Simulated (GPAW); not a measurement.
# Zr L₃-edge XANES of ZrPbO3 (Pm-3m)

What does one-electron theory with a core hole give for the Zr L₃ edge of ZrPbO3 (Pm-3m)?

Calculated with GPAW 26.7.0; X-ray absorption from dipole matrix elements to empty bands, plane-wave PAW LDA, without spin-orbit coupling.

This is a report of a sequence of runs, with most program output left out.

## Step 1: Starting point

It takes space group Pm-3m (No. 221, cubic). The conventional cell has a = 4.209 Å, b = 4.209 Å, c = 4.209 Å, α = 90.00°, β = 90.00°, γ = 90.00°. Nearest to Pb lie 12 O at 2.98 Å. Zr has 6 O at 2.10 Å nearest. O has 2 Zr at 2.10 Å nearest. Farther neighbours and most contacts between anions are not listed.

Coordinates:

```xyz
5
Lattice="4.2089 0.0000 0.0000 0.0000 4.2089 0.0000 0.0000 0.0000 4.2089" Properties=species:S:1:pos:R:3 pbc="T T T"
Pb    2.1045    2.1045    2.1045
Zr    0.0000    0.0000    0.0000
O     0.0000    2.1045    0.0000
O     0.0000    0.0000    2.1045
O     2.1045    0.0000    0.0000
```

## Step 2: Ground state of the crystal

A plain self-consistent run shows whether there is a gap, which decides the set-up of the core-hole run.

Contents of scf.py:

```python
import numpy as np
from ase import Atoms
from ase.parallel import parprint, paropen
from gpaw import GPAW, PW, FermiDirac, Mixer, MixerDif, setup_paths
from gpaw.test import gen
setup_paths.insert(0, '.')
gen('Zr', name='nch2p', xcname='LDA', corehole=(2, 1, 0), write_xml=True)
from gpaw.mpi import world
world.barrier()

atoms = Atoms('PbZrO3',
    cell=[[4.208933, 0, 0],
     [0, 4.208933, 0],
     [0, 0, 4.208933]],
    scaled_positions=[[0.5, 0.5, 0.5],
     [0, 0, 0],
     [0, 0.5, 0],
     [0, 0, 0.5],
     [0.5, 0, 0]],
    pbc=True)
atoms.calc = calc = GPAW(legacy_gpaw=True, mode=PW(500), xc='LDA', setups={1: 'nch2p'},
    kpts={'size': (6, 6, 6), 'gamma': True}, occupations=FermiDirac(0.05),
    charge=0, mixer=Mixer(0.1, 5, 50), maxiter=150,
    convergence={'density': 0.0001}, txt='scf.txt')
energy = atoms.get_potential_energy() + calc.get_reference_energy()
ef = calc.get_fermi_level()
out = dict(energy=energy, fermi=ef, forces=atoms.get_forces().tolist())
parprint(f'all-electron energy {energy:.4f} eV, Fermi level {ef:.4f} eV')
ev = np.array([[calc.get_eigenvalues(k, s) for k in range(len(calc.get_ibz_k_points()))] for s in range(calc.get_number_of_spins())])
out['homo'], out['lumo'], out['counts'] = ev[ev < ef].max(), ev[ev > ef].min(), sorted(set((ev < ef).sum((0, 2)).tolist()))
out['filled'] = (ev[:, 0] < ef).sum(1).tolist()
import json
with paropen('out.json', 'w') as f:
    json.dump(out, f)
```

The run is started by

```sh
$ OMP_NUM_THREADS=1 mpirun -n 4 gpaw python scf.py
```

Wall time 10 s (4 MPI ranks of Arm Neoverse V2, shared host); peak memory 0.2 GiB.

The mesh shows a gap of 2.15 eV, so the hole is first treated in a charged cell, without the excited electron.

## Step 3: Spectrum without a core hole, Zr atom 2

Without a hole the spectrum is the empty density of states of the right symmetry on the absorber, weighted by matrix elements. It needs only the small cell and serves as the baseline. The data set with a hole of occupation 0 only carries the core orbital.

The absorber has 6 O at 2.10 Å (octahedral, site symmetry m-3m).

Contents of xas.py:

```python
import numpy as np
from ase import Atoms
from ase.parallel import parprint, paropen
from gpaw import GPAW, PW, FermiDirac, Mixer, MixerDif, setup_paths
from gpaw.test import gen
setup_paths.insert(0, '.')
gen('Zr', name='nch2p', xcname='LDA', corehole=(2, 1, 0), write_xml=True)
from gpaw.mpi import world
world.barrier()

atoms = Atoms('PbZrO3',
    cell=[[4.208933, 0, 0],
     [0, 4.208933, 0],
     [0, 0, 4.208933]],
    scaled_positions=[[0.5, 0.5, 0.5],
     [0, 0, 0],
     [0, 0.5, 0],
     [0, 0, 0.5],
     [0.5, 0, 0]],
    pbc=True)
atoms.calc = calc = GPAW(legacy_gpaw=True, mode=PW(500), xc='LDA', setups={1: 'nch2p'},
    kpts={'size': (6, 6, 6), 'gamma': True}, occupations=FermiDirac(0.02),
    charge=0, mixer=Mixer(0.1, 5, 50), maxiter=150,
    convergence={'density': 0.0001}, txt='scf.txt')
energy = atoms.get_potential_energy() + calc.get_reference_energy()
ef = calc.get_fermi_level()
out = dict(energy=energy, fermi=ef, forces=atoms.get_forces().tolist())
parprint(f'all-electron energy {energy:.4f} eV, Fermi level {ef:.4f} eV')
ev = np.array([[calc.get_eigenvalues(k, s) for k in range(len(calc.get_ibz_k_points()))] for s in range(calc.get_number_of_spins())])
out['homo'], out['lumo'], out['counts'] = ev[ev < ef].max(), ev[ev > ef].min(), sorted(set((ev < ef).sum((0, 2)).tolist()))
out['filled'] = (ev[:, 0] < ef).sum(1).tolist()

from ase.units import Ha
from gpaw.xas import dipole_matrix_elements
nb = int(calc.get_number_of_electrons() / 2) + 53
top, nb = nb, nb + 8 + nb // 12
nscf = calc.fixed_density(kpts={'size': (5, 5, 5), 'gamma': True}, nbands=nb,
    convergence={'bands': top, 'eigenstates': 1e-5}, maxiter=60, txt='nscf.txt')
cell = atoms.cell.array
ops = [cell.T @ U.T @ np.linalg.inv(cell.T) for U in nscf.wfs.kd.symmetry.op_scc]
filled = [22]  # bands filled in the ground state, by spin
E = np.arange(-25, 34, 0.1)
fwhm = np.interp(E, [4, 25], [1.57, 3.5])
Y, X, zero, highest = 0, 0, 1e9, 1e9
for spin in range(nscf.get_number_of_spins()):
    wfs = nscf.wfs
    A = dipole_matrix_elements(wfs.setups[1])
    eps = np.zeros((wfs.kd.nibzkpts, nb))
    d = np.zeros((3, A.shape[1], wfs.kd.nibzkpts, nb), complex)
    for kpt in wfs.kpt_u:
        if kpt.s == spin and 1 in kpt.P_ani:
            eps[kpt.k] = kpt.eps_n * Ha
            d[:, :, kpt.k] = (kpt.weight * wfs.nspins / 2) ** 0.5 * np.inner(A, kpt.P_ani[1])
    world.sum(eps)
    world.sum(d)
    T = np.einsum('amkn,bmkn->abkn', d, d.conj()).real
    T = sum(np.einsum('ai,ijkn,bj->abkn', R, T, R) for R in ops) / len(ops)
    empty = np.ones_like(eps, bool) & (np.arange(nb) >= filled[spin])
    zero, highest = min(zero, eps[empty].min()), min(highest, eps[:, top - 1].min())
    lines = [(eps, T, empty)] if spin == 0 else lines + [(eps, T, empty)]
for eps, T, empty in lines:
    f = np.einsum('aakn->akn', T).reshape(3, -1)
    x = eps.ravel() - zero
    w = np.interp(x, E, fwhm) / 2.35482
    g = np.exp(-0.5 * ((E[:, None] - x) / w) ** 2) / (w * (2 * np.pi) ** 0.5)
    Y = Y + (f * empty.ravel()) @ g.T
    X = X + (f * ~empty.ravel()) @ g.T
out.update(E=E.round(2).tolist(), xas=Y.tolist(), xes=X.tolist(), zero=zero, valid=highest - zero, nk=len(eps), nb=nb)
for i in range(0, len(E), 10):
    parprint(f'{E[i]:7.2f}', *(f'{v:10.3e}' for v in Y[:, i]))
import json
with paropen('out.json', 'w') as f:
    json.dump(out, f)
```

The run is started by

```sh
$ OMP_NUM_THREADS=1 mpirun -n 4 gpaw python xas.py
```

Run time: 15 s. Hardware: 4 MPI ranks; peak memory 0.22 GiB.

The Zr L₃ spectrum, Zr atom 2, no core hole (energy from the lowest empty level; intensity scaled to a mean of 1 over the first 20 eV):

| E (eV) | intensity |
| --- | --- |
| -2.00 | 0.00 |
| -1.25 | 0.00 |
| -0.50 | 0.04 |
| 0.25 | 0.25 |
| 1.00 | 0.87 |
| 1.75 | 1.70 |
| 2.50 | 2.43 |
| 3.25 | 3.04 |
| 4.00 | 2.51 |
| 4.75 | 1.65 |
| 5.50 | 1.60 |
| 6.25 | 1.72 |
| 7.00 | 1.62 |
| 7.75 | 1.41 |
| 8.50 | 1.27 |
| 9.25 | 0.99 |
| 10.00 | 0.56 |
| 10.75 | 0.30 |
| 11.50 | 0.26 |
| 12.25 | 0.32 |
| 13.00 | 0.39 |
| 13.75 | 0.42 |
| 14.50 | 0.42 |
| 15.25 | 0.43 |
| 16.00 | 0.43 |
| 16.75 | 0.43 |
| 17.50 | 0.41 |
| 18.25 | 0.40 |
| 19.00 | 0.38 |
| 19.75 | 0.35 |
| 20.50 | 0.31 |
| 21.25 | 0.29 |
| 22.00 | 0.30 |
| 22.75 | 0.33 |
| 23.50 | 0.36 |
| 24.25 | 0.38 |
| 25.00 | 0.40 |
| 25.75 | 0.42 |
| 26.50 | 0.45 |
| 27.25 | 0.47 |
| 28.00 | 0.48 |
| 28.75 | 0.48 |
| 29.50 | 0.46 |
| 30.25 | 0.44 |
| 31.00 | 0.41 |
| 31.75 | 0.39 |

Main maxima below 30 eV (height): 3.4 eV (3.06), 6.4 eV (1.72), 16.0 eV (0.43) and 28.2 eV (0.48). At an L edge the dipole rule selects empty d (and weakly s) states on the absorber, and the strong line at the onset measures the empty part of its d band.

The same matrix elements for filled bands give the Zr L₃ emission of Zr atom 2 (ground-state approximation; energy from the lowest empty level, largest value 1):

| E (eV) | emission |
| --- | --- |
| -24.00 | 0.00 |
| -23.25 | 0.00 |
| -22.50 | 0.00 |
| -21.75 | 0.00 |
| -21.00 | 0.00 |
| -20.25 | 0.00 |
| -19.50 | 0.02 |
| -18.75 | 0.07 |
| -18.00 | 0.08 |
| -17.25 | 0.04 |
| -16.50 | 0.01 |
| -15.75 | 0.00 |
| -15.00 | 0.00 |
| -14.25 | 0.00 |
| -13.50 | 0.00 |
| -12.75 | 0.00 |
| -12.00 | 0.00 |
| -11.25 | 0.00 |
| -10.50 | 0.01 |
| -9.75 | 0.02 |
| -9.00 | 0.02 |
| -8.25 | 0.01 |
| -7.50 | 0.09 |
| -6.75 | 0.50 |
| -6.00 | 0.97 |
| -5.25 | 0.92 |
| -4.50 | 0.78 |
| -3.75 | 0.48 |
| -3.00 | 0.18 |
| -2.25 | 0.04 |
| -1.50 | 0.00 |
| -0.75 | 0.00 |
| 0.00 | 0.00 |
| 0.75 | 0.00 |
| 1.50 | 0.00 |
| 2.25 | 0.00 |
| 3.00 | 0.00 |

Emission maxima: -18.2 eV (0.08) and -5.8 eV (1.00).

## Step 4: Supercell without a hole, the energy reference

The photon energy needs a difference of total energies, so the cell and mesh of the coming hole run are first run without a hole.

scf.py, as its differences from that of step 2:

```diff
@@ -10,14 +10,29 @@
 
-atoms = Atoms('PbZrO3',
-    cell=[[4.208933, 0, 0],
-     [0, 4.208933, 0],
-     [0, 0, 4.208933]],
-    scaled_positions=[[0.5, 0.5, 0.5],
+atoms = Atoms('Pb4Zr4O12',
+    cell=[[4.208933, 4.208933, 4.208933],
+     [-4.208933, 4.208933, -4.208933],
+     [-4.208933, -4.208933, 4.208933]],
+    scaled_positions=[[0.5, 0, 0],
+     [0.5, 0.5, 0.5],
+     [0, 0, 0.5],
+     [0, 0.5, 0],
      [0, 0, 0],
-     [0, 0.5, 0],
-     [0, 0, 0.5],
-     [0.5, 0, 0]],
+     [0, 0.5, 0.5],
+     [0.5, 0, 0.5],
+     [0.5, 0.5, 0],
+     [0.25, 0.25, 0],
+     [0.25, 0.75, 0.5],
+     [0.75, 0.25, 0.5],
+     [0.75, 0.75, 0],
+     [0.25, 0, 0.25],
+     [0.25, 0.5, 0.75],
+     [0.75, 0, 0.75],
+     [0.75, 0.5, 0.25],
+     [0, 0.75, 0.75],
+     [0, 0.25, 0.25],
+     [0.5, 0.75, 0.25],
+     [0.5, 0.25, 0.75]],
     pbc=True)
-atoms.calc = calc = GPAW(legacy_gpaw=True, mode=PW(500), xc='LDA', setups={1: 'nch2p'},
-    kpts={'size': (6, 6, 6), 'gamma': True}, occupations=FermiDirac(0.05),
+atoms.calc = calc = GPAW(legacy_gpaw=True, mode=PW(500), xc='LDA', setups={4: 'nch2p'},
+    kpts={'size': (3, 3, 3), 'gamma': True}, occupations=FermiDirac(0.02),
     charge=0, mixer=Mixer(0.1, 5, 50), maxiter=150,
```

The run is started by

```sh
$ OMP_NUM_THREADS=1 mpirun -n 4 gpaw python scf.py
```

Wall time 42 s (4 MPI ranks); peak memory 0.42 GiB.

Reference energy: -2683531.503 eV with the cores included.

## Step 5: Spectrum with FCH, Zr atom 2

The holes are 7.3 Å apart. In GPAW the data set carries the hole's charge, so charge=0 means a charged cell and charge=-1 a neutral one. The excited electron is left out and a uniform background balances the charge. After the field has converged, empty bands are computed with the density fixed and the dipole matrix elements are summed.

xas.py, as its differences from that of step 3:

```diff
@@ -6,3 +6,3 @@
 setup_paths.insert(0, '.')
-gen('Zr', name='nch2p', xcname='LDA', corehole=(2, 1, 0), write_xml=True)
+gen('Zr', name='fch2p', xcname='LDA', corehole=(2, 1, 1), write_xml=True)
 from gpaw.mpi import world
@@ -10,14 +10,29 @@
 
-atoms = Atoms('PbZrO3',
-    cell=[[4.208933, 0, 0],
-     [0, 4.208933, 0],
-     [0, 0, 4.208933]],
-    scaled_positions=[[0.5, 0.5, 0.5],
+atoms = Atoms('Pb4Zr4O12',
+    cell=[[4.208933, 4.208933, 4.208933],
+     [-4.208933, 4.208933, -4.208933],
+     [-4.208933, -4.208933, 4.208933]],
+    scaled_positions=[[0.5, 0, 0],
+     [0.5, 0.5, 0.5],
+     [0, 0, 0.5],
+     [0, 0.5, 0],
      [0, 0, 0],
-     [0, 0.5, 0],
-     [0, 0, 0.5],
-     [0.5, 0, 0]],
+     [0, 0.5, 0.5],
+     [0.5, 0, 0.5],
+     [0.5, 0.5, 0],
+     [0.25, 0.25, 0],
+     [0.25, 0.75, 0.5],
+     [0.75, 0.25, 0.5],
+     [0.75, 0.75, 0],
+     [0.25, 0, 0.25],
+     [0.25, 0.5, 0.75],
+     [0.75, 0, 0.75],
+     [0.75, 0.5, 0.25],
+     [0, 0.75, 0.75],
+     [0, 0.25, 0.25],
+     [0.5, 0.75, 0.25],
+     [0.5, 0.25, 0.75]],
     pbc=True)
-atoms.calc = calc = GPAW(legacy_gpaw=True, mode=PW(500), xc='LDA', setups={1: 'nch2p'},
-    kpts={'size': (6, 6, 6), 'gamma': True}, occupations=FermiDirac(0.02),
+atoms.calc = calc = GPAW(legacy_gpaw=True, mode=PW(500), xc='LDA', setups={4: 'fch2p'},
+    kpts={'size': (3, 3, 3), 'gamma': True}, occupations=FermiDirac(0.02),
     charge=0, mixer=Mixer(0.1, 5, 50), maxiter=150,
@@ -34,5 +49,5 @@
 from gpaw.xas import dipole_matrix_elements
-nb = int(calc.get_number_of_electrons() / 2) + 53
+nb = int(calc.get_number_of_electrons() / 2) + 200
 top, nb = nb, nb + 8 + nb // 12
-nscf = calc.fixed_density(kpts={'size': (5, 5, 5), 'gamma': True}, nbands=nb,
+nscf = calc.fixed_density(kpts={'size': (3, 3, 3), 'gamma': True}, nbands=nb,
     convergence={'bands': top, 'eigenstates': 1e-5}, maxiter=60, txt='nscf.txt')
@@ -40,4 +55,4 @@
 ops = [cell.T @ U.T @ np.linalg.inv(cell.T) for U in nscf.wfs.kd.symmetry.op_scc]
-filled = [22]  # bands filled in the ground state, by spin
-E = np.arange(-25, 34, 0.1)
+filled = [88]  # bands filled in the ground state, by spin
+E = np.arange(-6, 34, 0.1)
 fwhm = np.interp(E, [4, 25], [1.57, 3.5])
@@ -46,3 +61,3 @@
     wfs = nscf.wfs
-    A = dipole_matrix_elements(wfs.setups[1])
+    A = dipole_matrix_elements(wfs.setups[4])
     eps = np.zeros((wfs.kd.nibzkpts, nb))
@@ -50,5 +65,5 @@
     for kpt in wfs.kpt_u:
-        if kpt.s == spin and 1 in kpt.P_ani:
+        if kpt.s == spin and 4 in kpt.P_ani:
             eps[kpt.k] = kpt.eps_n * Ha
-            d[:, :, kpt.k] = (kpt.weight * wfs.nspins / 2) ** 0.5 * np.inner(A, kpt.P_ani[1])
+            d[:, :, kpt.k] = (kpt.weight * wfs.nspins / 2) ** 0.5 * np.inner(A, kpt.P_ani[4])
     world.sum(eps)
```

The run is started by

```sh
$ OMP_NUM_THREADS=1 mpirun -n 4 gpaw python xas.py
```

Wall time 2.1 min (4 MPI ranks); peak memory 0.63 GiB.

The Zr L₃ spectrum, Zr atom 2, full core hole (charged cell) (energy from the lowest empty level; intensity scaled to a mean of 1 over the first 20 eV):

| E (eV) | intensity |
| --- | --- |
| -2.0 | 0.02 |
| -1.4 | 0.28 |
| -0.8 | 1.62 |
| -0.2 | 4.35 |
| 0.4 | 5.35 |
| 1.0 | 3.16 |
| 1.6 | 1.29 |
| 2.2 | 1.39 |
| 2.8 | 2.86 |
| 3.4 | 4.30 |
| 4.0 | 3.88 |
| 4.6 | 1.90 |
| 5.2 | 0.51 |
| 5.8 | 0.19 |
| 6.4 | 0.25 |
| 7.0 | 0.35 |
| 7.6 | 0.39 |
| 8.2 | 0.37 |
| 8.8 | 0.31 |
| 9.4 | 0.23 |
| 10.0 | 0.19 |
| 10.6 | 0.19 |
| 11.2 | 0.23 |
| 11.8 | 0.29 |
| 12.4 | 0.36 |
| 13.0 | 0.43 |
| 13.6 | 0.47 |
| 14.2 | 0.46 |
| 14.8 | 0.44 |
| 15.4 | 0.44 |
| 16.0 | 0.44 |
| 16.6 | 0.45 |
| 17.2 | 0.44 |
| 17.8 | 0.42 |
| 18.4 | 0.39 |
| 19.0 | 0.36 |
| 19.6 | 0.33 |
| 20.2 | 0.31 |
| 20.8 | 0.31 |
| 21.4 | 0.32 |
| 22.0 | 0.33 |
| 22.6 | 0.35 |
| 23.2 | 0.37 |
| 23.8 | 0.39 |
| 24.4 | 0.42 |
| 25.0 | 0.44 |
| 25.6 | 0.46 |
| 26.2 | 0.48 |
| 26.8 | 0.50 |
| 27.4 | 0.51 |
| 28.0 | 0.51 |
| 28.6 | 0.50 |
| 29.2 | 0.49 |
| 29.8 | 0.47 |
| 30.4 | 0.45 |
| 31.0 | 0.43 |
| 31.6 | 0.42 |

Main maxima below 30 eV (height): 0.2 eV (5.44), 3.6 eV (4.43), 7.8 eV (0.39) and 13.8 eV (0.47). 

## Step 6: Spectrum with XCH, Zr atom 2

The holes are 7.3 Å apart. In GPAW the data set carries the hole's charge, so charge=0 means a charged cell and charge=-1 a neutral one. The excited electron is kept in the cell, where it fills the lowest empty states and screens the hole. After the field has converged, empty bands are computed with the density fixed and the dipole matrix elements are summed.

Changed against the first core-hole run: core hole to XCH, with the smearing that suits a partly filled band.

xas.py, as its differences from that of step 5:

```diff
@@ -36,4 +36,4 @@
 atoms.calc = calc = GPAW(legacy_gpaw=True, mode=PW(500), xc='LDA', setups={4: 'fch2p'},
-    kpts={'size': (3, 3, 3), 'gamma': True}, occupations=FermiDirac(0.02),
-    charge=0, mixer=Mixer(0.1, 5, 50), maxiter=150,
+    kpts={'size': (3, 3, 3), 'gamma': True}, occupations=FermiDirac(0.04),
+    charge=-1, mixer=Mixer(0.1, 5, 50), maxiter=150,
     convergence={'density': 0.0001}, txt='scf.txt')
```

Run time: 2.1 min. Hardware: 4 MPI ranks; peak memory 0.63 GiB.

| E (eV) | first run | this run |
| --- | --- | --- |
| -2.0 | 0.02 | 0.02 |
| -1.0 | 0.98 | 0.80 |
| 0.0 | 5.08 | 4.40 |
| 1.0 | 3.16 | 3.29 |
| 2.0 | 1.17 | 1.41 |
| 3.0 | 3.44 | 3.05 |
| 4.0 | 3.88 | 3.79 |
| 5.0 | 0.84 | 1.03 |
| 6.0 | 0.20 | 0.31 |
| 7.0 | 0.35 | 0.44 |
| 8.0 | 0.38 | 0.42 |
| 9.0 | 0.28 | 0.28 |
| 10.0 | 0.19 | 0.19 |
| 11.0 | 0.21 | 0.23 |
| 12.0 | 0.31 | 0.34 |
| 13.0 | 0.43 | 0.44 |
| 14.0 | 0.47 | 0.44 |
| 15.0 | 0.44 | 0.42 |
| 16.0 | 0.44 | 0.44 |
| 17.0 | 0.44 | 0.43 |
| 18.0 | 0.41 | 0.39 |
| 19.0 | 0.36 | 0.33 |
| 20.0 | 0.32 | 0.30 |
| 21.0 | 0.31 | 0.31 |
| 22.0 | 0.33 | 0.33 |
| 23.0 | 0.36 | 0.37 |
| 24.0 | 0.40 | 0.41 |
| 25.0 | 0.44 | 0.44 |
| 26.0 | 0.48 | 0.47 |
| 27.0 | 0.50 | 0.49 |
| 28.0 | 0.51 | 0.49 |
| 29.0 | 0.49 | 0.47 |
| 30.0 | 0.46 | 0.44 |
| 31.0 | 0.43 | 0.41 |
| 32.0 | 0.43 | 0.42 |

The scaled spectrum changes by 11 % r.m.s. The highest intensity below 24 eV goes from 0.2 eV (5.44) to 0.4 eV (4.88).

The photon energy of the zero moves by +0.29 eV.

## Step 7: What the core hole does

Both curves are counted from their own zero, so only the shift of weight within the empty states shows.

| E (eV) | no hole | FCH |
| --- | --- | --- |
| -2.0 | 0.00 | 0.02 |
| -1.0 | 0.01 | 0.98 |
| 0.0 | 0.14 | 5.08 |
| 1.0 | 0.87 | 3.16 |
| 2.0 | 1.95 | 1.17 |
| 3.0 | 2.91 | 3.44 |
| 4.0 | 2.51 | 3.88 |
| 5.0 | 1.55 | 0.84 |
| 6.0 | 1.70 | 0.20 |
| 7.0 | 1.62 | 0.35 |
| 8.0 | 1.36 | 0.38 |
| 9.0 | 1.11 | 0.28 |
| 10.0 | 0.56 | 0.19 |
| 11.0 | 0.27 | 0.21 |
| 12.0 | 0.30 | 0.31 |
| 13.0 | 0.39 | 0.43 |
| 14.0 | 0.42 | 0.47 |
| 15.0 | 0.42 | 0.44 |
| 16.0 | 0.43 | 0.44 |
| 17.0 | 0.42 | 0.44 |
| 18.0 | 0.40 | 0.41 |
| 19.0 | 0.38 | 0.36 |
| 20.0 | 0.34 | 0.32 |
| 21.0 | 0.29 | 0.31 |
| 22.0 | 0.30 | 0.33 |
| 23.0 | 0.34 | 0.36 |
| 24.0 | 0.37 | 0.40 |
| 25.0 | 0.40 | 0.44 |
| 26.0 | 0.43 | 0.48 |
| 27.0 | 0.46 | 0.50 |
| 28.0 | 0.48 | 0.51 |
| 29.0 | 0.47 | 0.49 |
| 30.0 | 0.44 | 0.46 |
| 31.0 | 0.41 | 0.43 |
| 32.0 | 0.39 | 0.43 |

With each curve scaled to its own mean, the area from −2 to 6 eV with the hole is 18.7 against 10.8, and the centre of weight from −1 to 20 eV moves by -2.4 eV: the hole pulls the absorber's empty states down.

## Step 8: Results

```yaml
absorber_and_edge: Zr L₃, atom 2 of the ground-state input (counted from 1)
surroundings: 6 O at 2.10 Å (octahedral, site symmetry m-3m)
highest_intensity_below_24_ev: 0.2 eV above the zero, height 5.44
```

What this shows: The Zr L₃ edge of atom 2, with 6 O at 2.10 Å (octahedral, site symmetry m-3m), has its highest intensity of the first 24 eV at 0.2 eV above the zero, 5.4 times the mean level of the first 20 eV (Gaussian full width 1.57 eV up to 4 eV, rising linearly to 3.5 eV at 25 eV). With each curve scaled to its own mean, the area from −2 to 6 eV with the hole is 18.7 against 10.8, and the centre of weight from −1 to 20 eV moves by -2.4 eV: the hole pulls the absorber's empty states down. Changing the core hole to XCH alters the shape by 11 % r.m.s., a modest effect on the whole. Only the L₃ part is meant: spin–orbit coupling of the core level isn't computed and the L₂ copy isn't added. The script folds with a Gaussian, whereas the core hole's own line is a Lorentzian, so the onset is too steep and the first peak too high. The mesh is coarse (0.35 Å⁻¹ between points), so small maxima may be mesh ripples. Lifetime broadening is put in by hand, and intensities beyond about 20 eV depend on it and on the partial waves; weight that the partial waves miss at high energy is lost. The structure is a computed Materials Project entry and may be a hypothetical form.

[Logs are printed without paths, hosts, clocks, repeated set-up lines and the standing remarks that a program may print on its own settings, such as how far it seeks lower states.]

[Hosts, paths, dates, database ids (printed as entryN), source tags and the programs' standing remarks are cut or masked in the printed files.]

[Lists of maxima count a maximum above −3 eV only where it reaches 4 % of the highest in the window and stands out from its surroundings by 2 % of it (1.5 % where it reaches 55 %); shoulders and weaker maxima are passed over, and of the rest the first, up to two pre-edge ones and the few strongest are named.]
